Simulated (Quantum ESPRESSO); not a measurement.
## GaP (F-43m): zone-centre phonons

Which modes does GaP (F-43m) have at the zone centre?

Main program and level: Quantum ESPRESSO 7.5; DFT LDA, scalar-relativistic, plane waves, PseudoDojo norm-conserving pseudopotentials.

The experiments to compare with:

For GaP, zinc blende (literature value (Ref. 21), 300 K), “Temperature dependence of the optical phonon reflection band in GaP” (2021, arxiv:2105.06662) quotes earlier work: Raman mode (TO at Gamma) 367.3 cm⁻¹; infrared mode (TO at Gamma) 366.3 ± 0.3 cm⁻¹.

## Step 1: The structure

It takes space group F-43m (No. 216, cubic). Conventional cell: a = 5.451 Å, b = 5.451 Å, c = 5.451 Å, α = 90.00°, β = 90.00°, γ = 90.00°. Ga has 4 P at 2.36 Å nearest. Nearest to P lie 4 Ga at 2.36 Å. Farther neighbours are not listed.

As a file:

```cif
data_structure
_symmetry_space_group_name_H-M 'F-43m'
_symmetry_Int_Tables_number 216
_cell_length_a 5.4505
_cell_length_b 5.4505
_cell_length_c 5.4505
_cell_angle_alpha 90.000
_cell_angle_beta 90.000
_cell_angle_gamma 90.000
_cell_volume 161.92
loop_
_atom_site_label
_atom_site_type_symbol
_atom_site_symmetry_multiplicity
_atom_site_Wyckoff_symbol
_atom_site_fract_x
_atom_site_fract_y
_atom_site_fract_z
_atom_site_occupancy
Ga1 Ga 4 a 0.00000 0.00000 0.00000 1
P1 P 4 d 0.25000 0.25000 0.75000 1
```

## Step 2: A probe with smearing

Before anything dear is run, a loose run with smearing shows whether this is a metal and how far the cell is from rest.

Input file probe.in:

```
&CONTROL
  calculation = 'scf'
  prefix      = 'x'
  outdir      = './tmp'
  pseudo_dir  = './pseudo'
  tprnfor     = .true.
  tstress     = .true.
  verbosity   = 'high'
/
&SYSTEM
  ibrav       = 2
  celldm(1)   = 10.29995224
  nat         = 2
  ntyp        = 2
  ecutwfc     = 88.0
  occupations = 'smearing'
  smearing    = 'gaussian'
  degauss     = 0.01
/
&ELECTRONS
  conv_thr         = 1.0d-07
  mixing_beta      = 0.7
  electron_maxstep = 100
/
ATOMIC_SPECIES
 Ga     69.7230  Ga.upf
 P      30.9738  P.upf
ATOMIC_POSITIONS crystal
 Ga     0.000000000   0.000000000   0.000000000
 P      0.250000000   0.250000000   0.250000000
K_POINTS automatic
 6 6 6 0 0 0
```

Run with:

```sh
> OMP_NUM_THREADS=1 mpirun -n 4 pw.x -nk 4 -in probe.in > probe.out
```

The log of the run:

```text
[banners, grids, parts of the stress and lines that vanish by symmetry left out]
Program PWSCF v.7.5
     bravais-lattice index     =            2
     lattice parameter (alat)  =      10.3000  a.u.
[...]
kinetic-energy cutoff     =      88.0000  Ry
     charge density cutoff     =     352.0000  Ry
     scf convergence threshold =      1.0E-07
[...]
Exchange-correlation= SLA  PW   NOGX NOGC
                           (   1   4   0   0   0   0   0)
[...]
24 Sym. Ops. (no inversion) found
[...]
(     0          1          0      )
                  (     0          0          1      )
[...]
(  0.0000000  1.0000000  0.0000000 )
                  (  0.0000000  0.0000000  1.0000000 )
[...]
(     1          0         -1      )
                  (     0          0         -1      )
[...]
(  0.0000000  1.0000000  0.0000000 )
[...]
(    -1          0          1      )
                  (    -1          0          0      )
[...]
(  0.0000000  0.0000000  1.0000000 )
                  (  0.0000000 -1.0000000  0.0000000 )
[...]
number of k points=    16  Gaussian smearing, width (Ry)=  0.0100
[...]
End of self-consistent calculation
[...]
the Fermi energy is     8.2342 ev
!    total energy              =    -166.69661172 Ry
[...]
convergence has been achieved in   6 iterations
[...]
atom    1 type  1   force =     0.00000000    0.00000000    0.00000000
     atom    2 type  2   force =     0.00000000    0.00000000    0.00000000
[...]
Total force =     0.000000     Total SCF correction =     0.000000
[...]
total   stress  (Ry/bohr**3)                   (kbar)     P=      -28.89
[...]
XML data file, charge density, pseudopotentials, collected wavefunctions

   JOB DONE.
```

Run time: 3.7 s. Hardware: 4 MPI ranks of Arm Neoverse V1, shared host.

Read from the output:

| Property | Result |
| --- | --- |
| volume per atom | 20.24 Å³ |
| pressure | -2.889 GPa |
| gap on the k-mesh | 1.498 eV |

A gap of 1.5 eV opens on this mesh, so the crystal is taken as an insulator; the start stands at -2.9 GPa.

## Step 3: Relaxing the cell and atoms

The relaxation runs at a cutoff a fifth above that of the response, since stress converges more slowly with the basis than frequencies do. Forces and stress are brought to rest with tight thresholds.

Input file relax.in:

```
&CONTROL
  calculation   = 'vc-relax'
  prefix        = 'x'
  outdir        = './tmp'
  pseudo_dir    = './pseudo'
  tprnfor       = .true.
  tstress       = .true.
  forc_conv_thr = 2.0d-05
  etot_conv_thr = 1.0d-07
  nstep         = 40
/
&SYSTEM
  ibrav       = 2
  celldm(1)   = 10.29995224
  nat         = 2
  ntyp        = 2
  ecutwfc     = 106
  occupations = 'fixed'
  nbnd        = 11
/
&ELECTRONS
  conv_thr         = 1.0d-11
  mixing_beta      = 0.7
  electron_maxstep = 100
/
&IONS
/
&CELL
  press_conv_thr = 0.2
/
ATOMIC_SPECIES
 Ga     69.7230  Ga.upf
 P      30.9738  P.upf
ATOMIC_POSITIONS crystal
 Ga     0.000000000   0.000000000   0.000000000
 P      0.250000000   0.250000000   0.250000000
K_POINTS automatic
 8 8 8 0 0 0
```

Run with:

```sh
> OMP_NUM_THREADS=1 mpirun -n 4 pw.x -nk 4 -in relax.in > relax.out
```

The log of the run:

```text
[banners, grids, parts of the stress and lines that vanish by symmetry left out]
[banner, memory and clock lines left out]
Program PWSCF v.7.5

[...]
kinetic-energy cutoff     =     106.0000  Ry
     charge density cutoff     =     424.0000  Ry
     scf convergence threshold =      1.0E-11
[...]
energy convergence thresh.=      1.0E-07
     force convergence thresh. =      2.0E-05
     press convergence thresh. =      2.0E-01
     Exchange-correlation= SLA  PW   NOGX NOGC
                           (   1   4   0   0   0   0   0)
[...]
24 Sym. Ops. (no inversion) found
[...]
number of k points=    29
[...]
End of self-consistent calculation
[...]
highest occupied, lowest unoccupied level (ev):     7.3597    8.8594
!    total energy              =    -166.69776869 Ry
[...]
convergence has been achieved in  10 iterations
[...]
atom    1 type  1   force =     0.00000000    0.00000000    0.00000000
     atom    2 type  2   force =     0.00000000    0.00000000    0.00000000
     Total force =     0.000000     Total SCF correction =     0.000000
[...]
total   stress  (Ry/bohr**3)                   (kbar)     P=      -29.15
[...]
number of bfgs steps    =   0
[...]
CELL_PARAMETERS (alat= 10.29995224)
[...]
ATOMIC_POSITIONS (crystal)
Ga               0.0000000000        0.0000000000        0.0000000000
P                0.2500000000        0.2500000000        0.2500000000
[...]
New effective cutoffs (rho, wfc):  428.08  107.04
[...]
End of self-consistent calculation
[...]
highest occupied, lowest unoccupied level (ev):     7.5563    9.0339
!    total energy              =    -166.69840898 Ry
[...]
convergence has been achieved in   7 iterations
[...]
atom    1 type  1   force =     0.00000000    0.00000000   -0.00000000
     atom    2 type  2   force =    -0.00000000   -0.00000000    0.00000000
     Total force =     0.000000     Total SCF correction =     0.000000
[...]
total   stress  (Ry/bohr**3)                   (kbar)     P=      -17.31
[...]
number of bfgs steps    =   1
[...]
CELL_PARAMETERS (alat= 10.29995224)
[...]
ATOMIC_POSITIONS (crystal)
Ga              -0.0000000000        0.0000000000        0.0000000000
P                0.2500000000        0.2500000000        0.2500000000
[...]
New effective cutoffs (rho, wfc):  434.23  108.58
[...]
End of self-consistent calculation
[...]
highest occupied, lowest unoccupied level (ev):     7.8439    9.2789
!    total energy              =    -166.69872862 Ry
[...]
convergence has been achieved in   9 iterations
[...]
atom    1 type  1   force =    -0.00000000   -0.00000000    0.00000000
     atom    2 type  2   force =     0.00000000    0.00000000    0.00000000
     Total force =     0.000000     Total SCF correction =     0.000000
[...]
total   stress  (Ry/bohr**3)                   (kbar)     P=        1.16
[...]
number of bfgs steps    =   2
[...]
CELL_PARAMETERS (alat= 10.29995224)
[...]
ATOMIC_POSITIONS (crystal)
[...]
New effective cutoffs (rho, wfc):  433.84  108.48
[...]
End of self-consistent calculation
[...]
highest occupied, lowest unoccupied level (ev):     7.8259    9.2636
!    total energy              =    -166.69872995 Ry
[...]
convergence has been achieved in   7 iterations
[...]
atom    1 type  1   force =    -0.00000000    0.00000000   -0.00000000
     atom    2 type  2   force =    -0.00000000    0.00000000   -0.00000000
     Total force =     0.000000     Total SCF correction =     0.000000
[...]
total   stress  (Ry/bohr**3)                   (kbar)     P=       -0.04
[...]
number of bfgs steps    =   3
[...]
small trust_radius: resetting bfgs history
[...]
CELL_PARAMETERS (alat= 10.29995224)
[...]
ATOMIC_POSITIONS (crystal)
[...]
New effective cutoffs (rho, wfc):  433.85  108.49
[...]
End of self-consistent calculation
[...]
highest occupied, lowest unoccupied level (ev):     7.8262    9.2638
!    total energy              =    -166.69872995 Ry
[...]
convergence has been achieved in   4 iterations
[...]
atom    1 type  1   force =    -0.00000000   -0.00000000   -0.00000000
     atom    2 type  2   force =     0.00000000    0.00000000    0.00000000
     Total force =     0.000000     Total SCF correction =     0.000000
[...]
total   stress  (Ry/bohr**3)                   (kbar)     P=       -0.02
[...]
bfgs converged in   5 scf cycles and   4 bfgs steps
[...]
End of BFGS Geometry Optimization
     Final enthalpy           =    -166.6987299484 Ry
     File ./tmp/x.bfgs deleted, as requested
[...]
CELL_PARAMETERS (alat= 10.29995224)
[...]
ATOMIC_POSITIONS (crystal)
Ga              -0.0000000000        0.0000000000        0.0000000000
P                0.2500000000        0.2500000000        0.2500000000
[...]
Final scf calculation at the relaxed structure.
[...]
kinetic-energy cutoff     =     106.0000  Ry
     charge density cutoff     =     424.0000  Ry
     scf convergence threshold =      1.0E-13
[...]
press convergence thresh. =      2.0E-01
     Exchange-correlation= SLA  PW   NOGX NOGC
                           (   1   4   0   0   0   0   0)
[...]
24 Sym. Ops. (no inversion) found
[...]
number of k points=    29
[...]
End of self-consistent calculation
[...]
highest occupied, lowest unoccupied level (ev):     7.8262    9.2638
!    total energy              =    -166.69872460 Ry
[...]
convergence has been achieved in  12 iterations
[...]
atom    1 type  1   force =     0.00000000   -0.00000000    0.00000000
     atom    2 type  2   force =    -0.00000000   -0.00000000    0.00000000
     Total force =     0.000000     Total SCF correction =     0.000000
[...]
total   stress  (Ry/bohr**3)                   (kbar)     P=       -0.00
[...]
XML data file, charge density, pseudopotentials, collected wavefunctions
```

Run time: 44 s. Hardware: 4 MPI ranks.

Step by step:

| step | energy less that of the first step (eV) | largest force (eV/Å) | pressure (GPa) | volume (Å³) |
| --- | --- | --- | --- | --- |
| 1 | 0.0000 | 0.0000 | -2.92 | 40.48 |
| 2 | -0.0087 | 0.0000 | -1.73 | 39.88 |
| 3 | -0.0131 | 0.0000 | 0.12 | 39.04 |
| 4 | -0.0131 | 0.0000 | 0.00 | 39.09 |
| 5 | -0.0131 | 0.0000 | 0.00 | 39.09 |
| 6 | -0.0130 | 0.0000 | 0.00 | 39.09 |

| conventional cell, symmetrised | before | after | change |
| --- | --- | --- | --- |
| a (Å) | 5.451 | 5.387 | -1.2 % |
| b (Å) | 5.451 | 5.387 | -1.2 % |
| c (Å) | 5.451 | 5.387 | -1.2 % |
| volume (Å³/atom) | 20.24 | 19.54 | -3.4 % |

The relaxed structure:

```
CELL_PARAMETERS angstrom
-2.69366 0.00000 2.69366
0.00000 2.69366 2.69366
-2.69366 2.69366 0.00000
ATOMIC_POSITIONS crystal
Ga 0.00000 0.00000 0.00000
P 0.25000 0.25000 0.25000
```

The last row of the table of steps is pw.x's closing run on a basis chosen anew for the final cell, so its energy can jump.

This step gave:

| Item | Value |
| --- | --- |
| volume per atom | 19.54 Å³ |
| pressure | 0 GPa |
| gap on the k-mesh | 1.438 eV |

The volume changes by -3.4 % from the cell with which this run began.

## Step 4: Ground state

Perturbation theory inherits every error of the wavefunctions, so the threshold is set near the limit of the arithmetic. With a gap, occupations are fixed, which also allows the response to an electric field.

Input file scf.in:

```
&CONTROL
  calculation = 'scf'
  prefix      = 'x'
  outdir      = './tmp'
  pseudo_dir  = './pseudo'
  tprnfor     = .true.
  tstress     = .true.
/
&SYSTEM
  ibrav       = 2
  celldm(1)   = 10.18056104
  nat         = 2
  ntyp        = 2
  ecutwfc     = 88.0
  occupations = 'fixed'
  nbnd        = 11
/
&ELECTRONS
  conv_thr         = 1.0d-12
  mixing_beta      = 0.7
  electron_maxstep = 100
/
ATOMIC_SPECIES
 Ga     69.7230  Ga.upf
 P      30.9738  P.upf
ATOMIC_POSITIONS crystal
 Ga     0.000000000   0.000000000   0.000000000
 P      0.250000000   0.250000000   0.250000000
K_POINTS automatic
 8 8 8 0 0 0
```

Run with:

```sh
> OMP_NUM_THREADS=1 mpirun -n 4 pw.x -nk 4 -in scf.in > scf.out
```

The log of the run:

```text
[banners, grids, parts of the stress and lines that vanish by symmetry left out]
[banner, memory and clock lines left out]
Program PWSCF v.7.5

[...]
kinetic-energy cutoff     =      88.0000  Ry
     charge density cutoff     =     352.0000  Ry
     scf convergence threshold =      1.0E-12
[...]
Exchange-correlation= SLA  PW   NOGX NOGC
                           (   1   4   0   0   0   0   0)
[...]
24 Sym. Ops. (no inversion) found
[...]
number of k points=    29
[...]
End of self-consistent calculation
[...]
highest occupied, lowest unoccupied level (ev):     7.8262    9.2638
!    total energy              =    -166.69869906 Ry
[...]
convergence has been achieved in  11 iterations
[...]
atom    1 type  1   force =     0.00000000    0.00000000    0.00000000
     atom    2 type  2   force =     0.00000000    0.00000000    0.00000000
     Total force =     0.000000     Total SCF correction =     0.000000
[...]
total   stress  (Ry/bohr**3)                   (kbar)     P=        0.01
[...]
XML data file, charge density, pseudopotentials, collected wavefunctions
```

The job ended after 8.7 s (4 MPI ranks; 34 s of CPU time).

Read from the output:

```yaml
pressure: 0.001 GPa
```

The cell stands at 0.001 GPa, close enough for phonons.

(Part 1 of 2 ends here.)

[Host names and launcher messages were left out of these logs when they were recorded.]

[Logs are printed without paths, hosts, clocks, repeated set-up lines and the standing remarks that a program may print on its own settings, such as how far it seeks lower states.]

[Hosts, paths, dates, database ids (printed as entryN), source tags and the programs' standing remarks are cut or masked in the printed files.]
